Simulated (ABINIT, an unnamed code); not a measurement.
# AlAs (F-43m): Bethe-Salpeter spectra with ABINIT, part 2 of 2

Wanted: excitons and ε₂ of AlAs (F-43m).

ABINIT 10.8.3.22 (patched build) and the unnamed code; LDA and many-body steps on it, plane waves. Known limits of the many-body steps: not at the basis limit; exchange with frozen shells missing; no spin-orbit coupling; coarse k mesh; bindings not settled in the k mesh.

So far. Step 13 (Empty states on the mesh, 6×6×6 mesh, 23 bands): On this mesh the gap is 1.422 eV.

**14. Denser, shifted k mesh (6×6×6) (continued)**

The ε₂ has structure finer than the step of the table below, so its rows give means over 0.25 eV, whole bins alone (the curve runs from 0 to 9 eV). Peaks (eV: height): BSE 3.600: 24.1, 4.600: 34.6; no electron-hole interaction 3.850: 17.3, 5.000: 38.3; Kohn-Sham, no shift 3.000: 17.2, 4.150: 38.4.

Mean over the three Cartesian directions of q; broadening 0.15 eV; transition window only. Limits: finite bands, cutoff and mesh; exchange with frozen shells missing; no spin-orbit coupling; exciton not shown settled in the k mesh. Table of ε₂ by photon energy; means over each step:

| photon energy (eV) | BSE | no electron-hole interaction | Kohn-Sham, no shift |
| --- | --- | --- | --- |
| 0.25 | 0.0366 | 0.0268 | 0.0508 |
| 0.50 | 0.0750 | 0.0547 | 0.105 |
| 0.75 | 0.117 | 0.0849 | 0.168 |
| 1.00 | 0.167 | 0.119 | 0.247 |
| 1.25 | 0.227 | 0.159 | 0.355 |
| 1.50 | 0.305 | 0.208 | 0.532 |
| 1.75 | 0.415 | 0.272 | 0.930 |
| 2.00 | 0.586 | 0.362 | 2.28 |
| 2.25 | 0.915 | 0.503 | 2.76 |
| 2.50 | 1.92 | 0.788 | 2.90 |
| 2.75 | 3.98 | 1.73 | 7.02 |
| 3.00 | 3.86 | 2.91 | 15.7 |
| 3.25 | 6.67 | 2.67 | 12.0 |
| 3.50 | 19.2 | 4.88 | 9.75 |
| 3.75 | 18.9 | 13.7 | 18.2 |
| 4.00 | 12.5 | 14.0 | 32.2 |
| 4.25 | 19.8 | 9.42 | 32.1 |
| 4.50 | 32.5 | 14.5 | 15.9 |
| 4.75 | 29.5 | 27.7 | 11.0 |
| 5.00 | 14.4 | 35.7 | 9.42 |
| 5.25 | 8.84 | 20.0 | 10.3 |
| 5.50 | 7.49 | 11.8 | 12.3 |
| 5.75 | 7.15 | 9.87 | 9.84 |
| 6.00 | 9.13 | 9.61 | 7.87 |
| 6.25 | 8.78 | 12.1 | 6.77 |
| 6.50 | 6.60 | 10.9 | 6.34 |
| 6.75 | 5.65 | 8.32 | 5.79 |
| 7.00 | 5.18 | 7.08 | 5.45 |
| 7.25 | 4.89 | 6.50 | 4.70 |
| 7.50 | 4.74 | 5.91 | 3.44 |
| 7.75 | 4.56 | 5.60 | 2.79 |
| 8.00 | 3.85 | 5.03 | 2.26 |
| 8.25 | 2.96 | 3.83 | 1.83 |
| 8.50 | 2.57 | 2.95 | 1.42 |
| 8.75 | 2.19 | 2.45 | 1.14 |

**15. Negative scissors**

Contents of run.abi:

```
acell 3*1.0 Angstrom
rprim 
  0.000000000000 2.830400000000 2.830400000000
  2.830400000000 0.000000000000 2.830400000000
  2.830400000000 2.830400000000 -0.000000000000
ntypat 2
znucl 13 33
natom 2
typat 1 2
xred 
  0.000000000000 0.000000000000 0.000000000000
  0.250000000000 0.250000000000 0.250000000000
pp_dirpath "pseudos"
pseudos "Al.upf, As.upf"
ecut 34
ngkpt 4 4 4
nshiftk 1
shiftk 0 0 0
kptopt 1
chksymbreak 0
istwfk *1
occopt 1
irdwfk 1
optdriver 99
bs_calctype 1
mbpt_sciss -3.0 eV
bs_loband 7
nband 11
bs_exchange_term 1
bs_coulomb_term 11
bs_coupling 0
bs_algorithm 1
bs_freq_mesh 0 2 0.05 eV
zcut 0.15 eV
ecuteps 3.6
ecutwfn 17
inclvkb 2
irdscr 1
indata_prefix "in"
outdata_prefix "out"
tmpdata_prefix "tmp"
```

Run with:

```bash
$ abinit run.abi > log
```

The run ended normally, though the input holds a fault or crude settings.

The fault put into this input: negative scissors.

**16. The runs together**

| run | mesh | transitions | broadening (eV) | direct gap (eV) | lowest state (eV) | binding (eV) | mesh cell's term (eV) | tallest peak (eV) | height |
| --- | --- | --- | --- | --- | --- | --- | --- | --- | --- |
| excitons | 4×4×4 | 768 | 0.15 | 2.666 | 2.491 | 0.175 | 0.184 | 3.45 | 60.2 |
| triplet (no exchange term) | 4×4×4 | 768 | 0.15 | 2.666 | 2.462 | 0.204 | 0.184 | - | - |
| beyond Tamm-Dancoff | 4×4×4 | 768 | 0.15 | 2.666 | 2.490 | 0.176 | 0.184 | 3.45 | 58.5 |
| RPA with local fields (no direct term) | 4×4×4 | 768 | 0.15 | 2.666 | - | - | - | 5.10 | 52.7 |
| model screening | 4×4×4 | 768 | 0.15 | 2.666 | - | - | 0.300 | 3.40 | 55.9 |
| shifted k mesh (4×4×4) | 4×4×4 | 768 | 0.15 | 3.162 | - | - | 0.300 | 4.70 | 31.8 |
| denser, shifted k mesh (6×6×6) | 6×6×6 | 2592 | 0.15 | 2.917 | - | - | 0.200 | 4.60 | 34.6 |

**17. Results**

```json
{
 "excitons": "lowest state 2.491 eV (not settled in the k mesh)",
 "triplet (no exchange term)": "lowest state 2.462 eV (not settled in the k mesh)",
 "beyond Tamm-Dancoff": "lowest state 2.490 eV (not settled in the k mesh)",
 "RPA with local fields (no direct term)": "tallest peak 5.1 eV",
 "model screening": "tallest peak 3.4 eV",
 "shifted k mesh (4×4×4)": "tallest peak 4.7 eV",
 "denser, shifted k mesh (6×6×6)": "tallest peak 4.6 eV"
}
```

What this shows: On the 4×4×4 mesh the lowest exciton lies at 2.491 eV, 0.175 eV below the direct gap; one cell of the mesh carries a screened Coulomb term of 0.18 eV, so this binding is not shown settled. The rigid shift leaves the direct gap −0.20 eV from the G0W0 value, so all exciton energies with it are off by about as much; bindings are little touched. Triplet (no exchange term), against «excitons (4×4×4)»: the lowest state moves by −0.028 eV (keys changed: bs_exchange_term and bs_freq_mesh). Triplets are dark. Beyond Tamm-Dancoff, against «excitons (4×4×4)»: the lowest state stays within 0.01 eV (keys changed: bs_coupling and bs_freq_mesh). RPA with local fields (no direct term), against «excitons (4×4×4)»: the tallest peak goes from 3.45 eV to 5.10 eV (keys changed: bs_coulomb_term, bs_algorithm, bs_haydock_niter and bs_haydock_tol). Model screening, against «excitons (4×4×4)»: the tallest peak goes from 3.45 eV to 3.40 eV (keys changed: bs_coulomb_term, bs_algorithm, irdscr, mdf_epsinf, irdden, bs_haydock_niter and bs_haydock_tol). Shifted k mesh (4×4×4), against «model screening (4×4×4)»: the tallest peak goes from 3.40 eV to 4.70 eV (keys changed: shiftk, kptopt and ecuteps). Denser, shifted k mesh (6×6×6), against «shifted k mesh (4×4×4)»: the tallest peak goes from 4.70 eV to 4.60 eV (keys changed: ngkpt). For «beyond Tamm-Dancoff» the program prints the energy to 0.01 eV alone, so further digits and smaller shifts mean nothing. A rigid shift treats all transitions alike. In the G0W0 table the openings from the upper filled bands to the empty bands at the same k run from +0.97 to +1.10 eV (median +1.01), where the shift is +0.83 eV, so peaks stand off by such differences. Lines within a few meV of each other can be one level split by numerical noise, or distinct levels. Screening is static and electronic alone, and only transitions inside the band window count. The 4×4×4 mesh is coarse for this cell, which bears on the long-range parts of exchange and screening. The norm-conserving file of at least one element keeps a d shell over frozen s and p shells of the same row. Exchange with those shells is missing from the self-energy, an error of 0.3 to 0.9 eV in cases checked, whose sign depends on which edge lies on those atoms. The many-body steps are scalar-relativistic: spin-orbit coupling is not in them.

[Paths, hosts, dates, memory and timing lines, banners, echoed tables and standing remarks are left out of the program output.]

[Logs are printed without paths, hosts, clocks, repeated set-up lines and the standing remarks that a program may print on its own settings, such as how far it seeks lower states.]

[Runs of the session that timed out or met a known fault of the program may be left out.]

[Hosts, paths, dates, database ids (printed as entryN), source tags and the programs' standing remarks are cut or masked in the printed files.]

[G0W0 gaps are taken among the corrected bands and points alone; a level outside them can change the order at an edge.]

[Where the unnamed code stands beside ABINIT at settings called matched, ABINIT's density can come from a denser mesh and the files from another edition; pairs whose starting gaps differed by over 0.03 eV were left out, so agreement reads better than it is.]
